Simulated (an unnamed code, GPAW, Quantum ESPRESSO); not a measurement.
# Bands by layer and vacuum level of monolayer Al2O3, part 5 of 8

Aim: the bands that angle-resolved photoemission would see on monolayer Al2O3, and the vacuum level.

unnamed code, Quantum ESPRESSO 7.5 and GPAW 26.7.0; DFT, LDA, plane-wave PAW, default files, scalar-relativistic (the session's first sound run).

So far. Step 4 (Layer-resolved bands, DOS and potential): The largest force component on a free atom is 0.078 eV/Å. The relaxation held a dispersion term that this run leaves out, so the two needn't agree; the term doesn't enter the levels.

## Step 8: Projected DOS and spectra

Level of this step: DFT, LDA, plane waves, ultrasoft GBRV pseudopotentials, scalar-relativistic (Quantum ESPRESSO).

projwfc.x splits the states by atom and shell, which the spectra need, since each shell has its own cross section.

Contents of projwfc.in:

```
&projwfc
  prefix = 'pes'
  outdir = './tmp'
  filpdos = 'pes'
  ngauss = 0
  degauss = 0.00882
  DeltaE = 0.05
  Emin = -31.93
  Emax = 10.07
/
```

The run is started by

```bash
> OMP_NUM_THREADS=1 mpirun -n 4 projwfc.x -in projwfc.in > projwfc.out
```

Log:

```text
[banner, memory and clock lines left out]
Program PROJWFC v.7.5 starts

          URL

     ./tmp/pes.save/

     IMPORTANT: XC functional enforced from input :
     Exchange-correlation= PZ
                           (   1   1   0   0   0   0   0)
     Any further DFT definition will be discarded
     Please, verify this is what you really want

     negative rho (up, down):  3.092E-04 0.000E+00

     Gaussian broadening (read from input): ngauss,degauss=   0    0.008820

     Calling projwave ....
     one sub-group per band group will be used

     linear algebra parallelized on   4 procs

  Problem Sizes
  natomwfc =           20
  nx       =           10
  nbnd     =           20
  nkstot   =           19
  npwx     =         1032
  nkb      =           57

     Atomic states used for projection
     (read from pseudopotential files):

     state #   1: atom   1 (O  ), wfc  1 (l=0 m= 1)
     state #   2: atom   1 (O  ), wfc  2 (l=1 m= 1)
     state #   3: atom   1 (O  ), wfc  2 (l=1 m= 2)
     state #   4: atom   1 (O  ), wfc  2 (l=1 m= 3)
     state #   5: atom   2 (Al ), wfc  1 (l=0 m= 1)
     state #   6: atom   2 (Al ), wfc  2 (l=1 m= 1)
     state #   7: atom   2 (Al ), wfc  2 (l=1 m= 2)
     state #   8: atom   2 (Al ), wfc  2 (l=1 m= 3)
     state #   9: atom   3 (O  ), wfc  1 (l=0 m= 1)
     state #  10: atom   3 (O  ), wfc  2 (l=1 m= 1)
     state #  11: atom   3 (O  ), wfc  2 (l=1 m= 2)
     state #  12: atom   3 (O  ), wfc  2 (l=1 m= 3)
     state #  13: atom   4 (Al ), wfc  1 (l=0 m= 1)
     state #  14: atom   4 (Al ), wfc  2 (l=1 m= 1)
     state #  15: atom   4 (Al ), wfc  2 (l=1 m= 2)
     state #  16: atom   4 (Al ), wfc  2 (l=1 m= 3)
     state #  17: atom   5 (O  ), wfc  1 (l=0 m= 1)
     state #  18: atom   5 (O  ), wfc  2 (l=1 m= 1)
     state #  19: atom   5 (O  ), wfc  2 (l=1 m= 2)
     state #  20: atom   5 (O  ), wfc  2 (l=1 m= 3)

 k =   0.0000000000  0.0000000000  0.0000000000
==== e(   1) =   -22.31349 eV ====
     psi = 0.301*[#   9]+0.175*[#   5]+0.175*[#  13]+0.138*[#   1]+0.138*[#  17]
          +0.029*[#   6]+0.029*[#  14]+0.006*[#   2]+0.006*[#  18]
    |psi|^2 = 0.997
==== e(   2) =   -21.13344 eV ====
     psi = 0.325*[#   1]+0.325*[#  17]+0.108*[#   5]+0.108*[#  13]+0.052*[#   6]
          +0.052*[#  14]+0.014*[#  10]+0.007*[#   2]+0.007*[#  18]
    |psi|^2 = 0.997
==== e(   3) =   -19.79101 eV ====
     psi = 0.342*[#   9]+0.219*[#   1]+0.219*[#  17]+0.099*[#   6]+0.099*[#  14]
          +0.008*[#   5]+0.008*[#  13]
    |psi|^2 = 0.996
==== e(   4) =    -8.60186 eV ====
     psi = 0.495*[#  10]+0.123*[#   2]+0.123*[#  18]+0.054*[#   5]+0.054*[#  13]
          +0.037*[#   6]+0.037*[#  14]+0.033*[#   1]+0.033*[#  17]
    |psi|^2 = 0.989
==== e(   5) =    -5.71446 eV ====
     psi = 0.384*[#   2]+0.384*[#  18]+0.087*[#   9]+0.060*[#   6]+0.060*[#  14]
          +0.004*[#   1]+0.004*[#  17]+0.002*[#   5]+0.002*[#  13]
    |psi|^2 = 0.986
==== e(   6) =    -5.25838 eV ====
     psi = 0.173*[#   3]+0.173*[#   4]+0.173*[#  19]+0.173*[#  20]+0.141*[#  11]
          +0.141*[#  12]
    |psi|^2 = 0.977
==== e(   7) =    -5.25838 eV ====
     psi = 0.173*[#   3]+0.173*[#   4]+0.173*[#  19]+0.173*[#  20]+0.141*[#  11]
          +0.141*[#  12]
    |psi|^2 = 0.977
==== e(   8) =    -4.98327 eV ====
     psi = 0.241*[#   3]+0.241*[#   4]+0.241*[#  19]+0.241*[#  20]+0.004*[#   7]
          +0.004*[#   8]+0.004*[#  15]+0.004*[#  16]
    |psi|^2 = 0.981
==== e(   9) =    -4.98327 eV ====
     psi = 0.241*[#   3]+0.241*[#   4]+0.241*[#  19]+0.241*[#  20]+0.004*[#   7]
          +0.004*[#   8]+0.004*[#  15]+0.004*[#  16]
    |psi|^2 = 0.981
==== e(  10) =    -4.28477 eV ====
     psi = 0.346*[#  11]+0.346*[#  12]+0.067*[#   3]+0.067*[#   4]+0.067*[#  19]
          +0.067*[#  20]+0.009*[#   7]+0.009*[#   8]+0.009*[#  15]+0.009*[#  16]

    |psi|^2 = 0.996
==== e(  11) =    -4.28477 eV ====
     psi = 0.346*[#  11]+0.346*[#  12]+0.067*[#   3]+0.067*[#   4]+0.067*[#  19]
          +0.067*[#  20]+0.009*[#   7]+0.009*[#   8]+0.009*[#  15]+0.009*[#  16]

    |psi|^2 = 0.996
==== e(  12) =    -3.87872 eV ====
     psi = 0.303*[#   2]+0.303*[#  18]+0.300*[#  10]+0.029*[#   6]+0.029*[#  14]
          +0.008*[#   1]+0.008*[#  17]+0.006*[#   5]+0.006*[#  13]
    |psi|^2 = 0.992
==== e(  13) =     1.28341 eV ====
     psi = 0.239*[#   5]+0.239*[#  13]+0.189*[#   9]+0.061*[#   1]+0.061*[#  17]
          +0.041*[#   2]+0.041*[#  18]+0.017*[#   6]+0.017*[#  14]
    |psi|^2 = 0.906
==== e(  14) =     3.63548 eV ====
     psi = 0.228*[#   6]+0.228*[#  14]+0.110*[#   1]+0.110*[#  17]+0.069*[#   5]
          +0.069*[#  13]+0.055*[#  10]+0.015*[#   2]+0.015*[#  18]
    |psi|^2 = 0.901
==== e(  15) =     3.86175 eV ====
     psi = 0.248*[#   6]+0.248*[#  14]+0.061*[#   1]+0.061*[#  17]+0.056*[#   9]
          +0.053*[#   5]+0.053*[#  13]+0.039*[#   2]+0.039*[#  18]
    |psi|^2 = 0.856
==== e(  16) =     4.63870 eV ====
     psi = 0.012*[#   5]+0.012*[#  13]+0.009*[#   1]+0.009*[#  17]+0.008*[#   6]
          +0.008*[#  14]
    |psi|^2 = 0.061
[...]
+0.003*[#   1]+0.003*[#  17]+0.002*[#   2]+0.002*[#  18]
[...]
+0.005*[#   2]+0.005*[#  18]+0.002*[#   1]+0.002*[#  17]
[...]
k =   0.0000000000  0.0962250449  0.0000000000
[...]
+0.026*[#   6]+0.026*[#  14]+0.018*[#   7]+0.018*[#   8]+0.018*[#  15]
          +0.018*[#  16]+0.006*[#   2]+0.006*[#  18]
[...]
+0.046*[#  14]+0.013*[#  10]+0.008*[#   7]+0.008*[#   8]+0.008*[#  15]
          +0.008*[#  16]+0.007*[#   2]+0.007*[#  18]
[...]
+0.007*[#   5]+0.007*[#  13]
[...]
+0.035*[#   1]+0.035*[#  17]+0.035*[#   6]+0.035*[#  14]+0.003*[#   3]
          +0.003*[#   4]+0.003*[#  19]+0.003*[#  20]+0.002*[#   7]+0.002*[#   8]
          +0.002*[#  15]+0.002*[#  16]
[...]
+0.053*[#   6]+0.053*[#  14]+0.033*[#   3]+0.033*[#   4]+0.033*[#  19]
          +0.033*[#  20]+0.002*[#   5]+0.002*[#  13]+0.002*[#   1]+0.002*[#  17]
          +0.001*[#   7]+0.001*[#   8]+0.001*[#  15]+0.001*[#  16]
[...]
+0.040*[#  18]+0.015*[#   6]+0.015*[#  14]+0.005*[#   5]+0.005*[#  13]
          +0.004*[#  10]+0.004*[#   1]+0.004*[#   7]+0.004*[#   8]+0.004*[#  15]
          +0.004*[#  16]+0.004*[#  17]
[...]
+0.107*[#  18]+0.027*[#   9]+0.020*[#  11]+0.020*[#  12]+0.011*[#   5]
          +0.011*[#  13]+0.008*[#   1]+0.008*[#   6]+0.008*[#  14]+0.008*[#  17]
          +0.003*[#   7]+0.003*[#   8]+0.003*[#  15]+0.003*[#  16]
[...]
k =   0.0000000000  0.1924500897  0.0000000000
[...]
+0.021*[#  14]+0.005*[#   2]+0.005*[#  18]
[...]
+0.010*[#  10]+0.006*[#   2]+0.006*[#  18]
[...]
+0.001*[#  16]
[...]
+0.007*[#  15]+0.007*[#  16]
[...]
+0.004*[#  17]+0.003*[#  10]
[...]
+0.011*[#   8]+0.011*[#  15]+0.011*[#  16]
[...]
+0.003*[#   8]+0.003*[#  15]+0.003*[#  16]
[...]
+0.006*[#   2]+0.006*[#  18]
[...]
+0.001*[#  18]+0.001*[#  11]+0.001*[#  12]
[...]
+0.001*[#   8]+0.001*[#  15]+0.001*[#  16]
[...]
+0.001*[#   4]+0.001*[#  19]+0.001*[#  20]
[...]
k =   0.0000000000  0.2886751346  0.0000000000
[...]
+0.006*[#  10]+0.006*[#   2]+0.006*[#  18]
[...]
+0.002*[#  16]
[...]
+0.008*[#   6]+0.008*[#  14]
[...]
+0.016*[#   8]+0.016*[#  15]+0.016*[#  16]
[...]
+0.001*[#   2]+0.001*[#  18]
[...]
+0.002*[#  19]+0.002*[#  20]
[...]
+0.001*[#  19]+0.001*[#  20]
[...]
+0.002*[#   2]+0.002*[#  18]
[...]
k =   0.0000000000  0.3849001794  0.0000000000
[...]
+0.003*[#  16]
[...]
+0.003*[#   6]+0.003*[#  14]
[...]
+0.005*[#  15]+0.005*[#  16]
[...]
+0.101*[#  20]
[...]
k =   0.0000000000  0.4811252243  0.0000000000
[...]
+0.105*[#  20]
[...]
k =   0.0000000000 -0.5773502691  0.0000000000
[...]
+0.004*[#  18]
[...]
+0.001*[#  18]
[...]
+0.106*[#  20]
[...]
+0.003*[#  18]
[...]
k =   0.0833333333  0.1443375673  0.0000000000
[...]
+0.001*[#  16]
[...]
+0.004*[#  17]
[...]
k =   0.0833333333  0.2405626121  0.0000000000
[...]
+0.002*[#  16]
[...]
+0.002*[#  12]
[...]
k =   0.0833333333  0.3367876570  0.0000000000
[...]
k =   0.0833333333  0.4330127018  0.0000000000
[...]
k =   0.0833333333  0.5292377467  0.0000000000
[...]
k =   0.1666666667  0.2886751346  0.0000000000
[...]
k =   0.1666666667  0.3849001794  0.0000000000
[...]
k =   0.1666666667  0.4811252243  0.0000000000
[...]
k =   0.1666666667  0.5773502691  0.0000000000
[...]
+0.003*[#  18]
[...]
+0.001*[#  18]
[...]
+0.013*[#  18]
[...]
k =   0.2500000000  0.4330127018  0.0000000000
[...]
+0.001*[#  18]
[...]
+0.002*[#  17]+0.001*[#   9]
[...]
+0.005*[#   1]+0.005*[#  17]
[...]
+0.006*[#  12]
[...]
+0.003*[#   2]+0.003*[#  18]
[...]
+0.001*[#  20]
[...]
k =   0.2500000000  0.5292377467  0.0000000000
[...]
+0.013*[#  17]+0.008*[#   5]+0.008*[#  13]+0.006*[#   9]
[...]
+0.012*[#   8]+0.012*[#  15]+0.012*[#  16]
[...]
+0.008*[#   1]+0.008*[#  17]+0.002*[#   5]+0.002*[#  13]
[...]
+0.002*[#   1]+0.002*[#   5]+0.002*[#  13]+0.002*[#  17]
[...]
+0.002*[#  17]
[...]
+0.002*[#  17]+0.002*[#  10]
[...]
+0.004*[#  11]+0.004*[#  12]+0.002*[#   2]+0.002*[#  18]
[...]
+0.002*[#   2]+0.002*[#  18]
[...]
+0.006*[#  11]+0.006*[#  12]
[...]
+0.003*[#   2]+0.003*[#  18]
[...]
+0.002*[#   4]+0.002*[#  19]+0.002*[#  20]
[...]
+0.019*[#   6]+0.019*[#  14]+0.014*[#   3]+0.014*[#   4]+0.014*[#  19]
          +0.014*[#  20]+0.008*[#  10]
[...]
k =   0.3333333333  0.5773502691  0.0000000000
[...]
+0.047*[#  16]+0.004*[#   2]+0.004*[#  18]+0.001*[#  11]+0.001*[#  12]

[...]
+0.045*[#  16]+0.004*[#   2]+0.004*[#  18]
[...]
+0.069*[#   4]+0.069*[#  19]+0.069*[#  20]+0.022*[#   6]+0.022*[#  14]

[...]
+0.070*[#   7]+0.070*[#   8]+0.070*[#  15]+0.070*[#  16]
[...]
+0.029*[#  17]+0.027*[#   7]+0.027*[#   8]+0.027*[#  15]+0.027*[#  16]

[...]
+0.092*[#  13]+0.018*[#   6]+0.018*[#  14]
[...]
+0.044*[#   8]+0.044*[#  15]+0.044*[#  16]+0.038*[#   9]
[...]
+0.132*[#  20]+0.090*[#   6]+0.090*[#  14]+0.004*[#   5]+0.004*[#  13]

[...]
+0.009*[#   8]+0.009*[#  15]+0.009*[#  16]
[...]
+0.002*[#  17]
[...]
==== e(  13) =     5.77934 eV ====
     psi = 0.182*[#   5]+0.182*[#  13]+0.145*[#   6]+0.145*[#  14]+0.144*[#  11]
          +0.144*[#  12]+0.005*[#   3]+0.005*[#   4]+0.005*[#  19]+0.005*[#  20]

    |psi|^2 = 0.959
==== e(  14) =     6.01941 eV ====
     psi = 0.269*[#   5]+0.269*[#  13]+0.189*[#   6]+0.189*[#  14]+0.013*[#   3]
          +0.013*[#   4]+0.013*[#  19]+0.013*[#  20]
    |psi|^2 = 0.967
==== e(  15) =     7.35238 eV ====
     psi = 0.149*[#   7]+0.149*[#   8]+0.149*[#  15]+0.149*[#  16]+0.082*[#   9]
          +0.048*[#   3]+0.048*[#   4]+0.048*[#  19]+0.048*[#  20]
    |psi|^2 = 0.870
==== e(  16) =     8.55580 eV ====
     psi = 0.201*[#   6]+0.201*[#  14]+0.108*[#   5]+0.108*[#  13]+0.023*[#   3]
          +0.023*[#   4]+0.023*[#  19]+0.023*[#  20]+0.004*[#  11]+0.004*[#  12]

    |psi|^2 = 0.721
==== e(  17) =     8.58294 eV ====
     psi = 0.239*[#   6]+0.239*[#  14]+0.117*[#   5]+0.117*[#  13]+0.032*[#   3]
          +0.032*[#   4]+0.032*[#  19]+0.032*[#  20]
    |psi|^2 = 0.839
==== e(  18) =     9.21510 eV ====
     psi = 0.130*[#   7]+0.130*[#   8]+0.130*[#  15]+0.130*[#  16]+0.064*[#  10]
          +0.031*[#   3]+0.031*[#   4]+0.031*[#  19]+0.031*[#  20]
    |psi|^2 = 0.707
==== e(  19) =     9.38480 eV ====
     psi = 0.165*[#   7]+0.165*[#   8]+0.165*[#  15]+0.165*[#  16]+0.059*[#   1]
          +0.059*[#  17]+0.033*[#   2]+0.033*[#  18]
    |psi|^2 = 0.842
==== e(  20) =     9.63995 eV ====
     psi = 0.118*[#   7]+0.118*[#   8]+0.118*[#  15]+0.118*[#  16]+0.055*[#  11]
          +0.055*[#  12]+0.039*[#   1]+0.039*[#  17]+0.019*[#   2]+0.019*[#  18]

    |psi|^2 = 0.698

Lowdin Charges:

     Atom #   1: total charge =   6.8186, s =  1.6105,
     Atom #   1: total charge =   6.8186, p =  5.2081, pz=  1.8179, px=  1.6951, py=  1.6951,
     Atom #   2: total charge =   1.7034, s =  0.4888,
     Atom #   2: total charge =   1.7034, p =  1.2146, pz=  0.3881, px=  0.4132, py=  0.4132,
     Atom #   3: total charge =   6.7322, s =  1.6776,
     Atom #   3: total charge =   6.7322, p =  5.0546, pz=  1.7046, px=  1.6750, py=  1.6750,
     Atom #   4: total charge =   1.7034, s =  0.4888,
     Atom #   4: total charge =   1.7034, p =  1.2146, pz=  0.3881, px=  0.4132, py=  0.4132,
     Atom #   5: total charge =   6.8186, s =  1.6105,
     Atom #   5: total charge =   6.8186, p =  5.2081, pz=  1.8179, px=  1.6951, py=  1.6951,
     Spilling Parameter:   0.0093
```

This step gave:

| Item | Value |
| --- | --- |
| gap from the DOS mesh | 4.887 eV |
| share of occupied states in no projected shell | 0.0087 of the occupied states in the window |

The DOS has structure finer than the step of the table below, so its rows give means over 1 eV, whole bins alone (the curve runs from -19.0 to 11.5 eV). Peaks (eV: height): total -15.9: 6.37, -2.8: 4.97, -2.0: 5.47, -0.7: 5.15; O 2p -4.3: 3.24, -2.8: 4.18, -2.0: 4.94, -0.7: 4.92; Al 3p 8.6: 0.875, 9.2: 1.64, 10.0: 0.906, 10.9: 2.15; Al 3s -5.8: 0.502, 9.1: 1.08, 9.7: 1.12, 10.6: 0.679; O 2s -15.9: 5.63.

Table of DOS by E, zero at the valence-band maximum; means over each step; values in states/eV/cell:

```csv
E (eV),total,O 2p,Al 3p,Al 3s,O 2s
-18,0.722,0.0114,0.186,0.0995,0.423
-17,2.22,0.0330,0.497,0.130,1.56
-16,2.94,0.0163,0.382,0.0440,2.48
-15,0,0,0,0,0
-14,0,0,0,0,0
-13,0,0,0,0,0
-12,0,0,0,0,0
-11,0,0,0,0,0
-10,0,0,0,0,0
-9,0,0,0,0,0
-8,0,0,0,0,0
-7,1.6e-4,1.1e-4,8.2e-6,2.9e-5,5.9e-6
-6,1.76,1.25,0.179,0.269,0.0452
-5,1.82,1.32,0.199,0.179,0.101
-4,2.14,1.64,0.305,0.0971,0.0781
-3,3.04,2.54,0.342,0.0799,0.0560
-2,3.77,3.39,0.235,0.0330,0.0548
-1,3.42,3.27,0.0651,0.00966,0.0225
0,2.05,1.99,0.0219,0.00340,0.00883
1,0,0,0,0,0
2,0,0,0,0,0
3,0,0,0,0,0
4,0,0,0,0,0
5,0.0948,0.0113,0.00764,0.0387,0.0282
6,0.169,0.0314,0.0248,0.0519,0.0446
7,0.463,0.0942,0.120,0.107,0.0880
8,1.69,0.279,0.611,0.301,0.194
9,2.86,0.242,0.982,0.589,0.263
10,2.35,0.134,0.514,0.482,0.109
```

[end of part 5 of 8]

[Logs are printed without paths, hosts, clocks, repeated set-up lines and the standing remarks that a program may print on its own settings, such as how far it seeks lower states.]

[Hosts, paths, dates, database ids (printed as entryN), source tags and the programs' standing remarks are cut or masked in the printed files.]

[Maps of the electrostatic potential energy from the unnamed code leave out the sawtooth potential of an applied field or a dipole correction, so their vacuum need not be flat; work functions include it.]
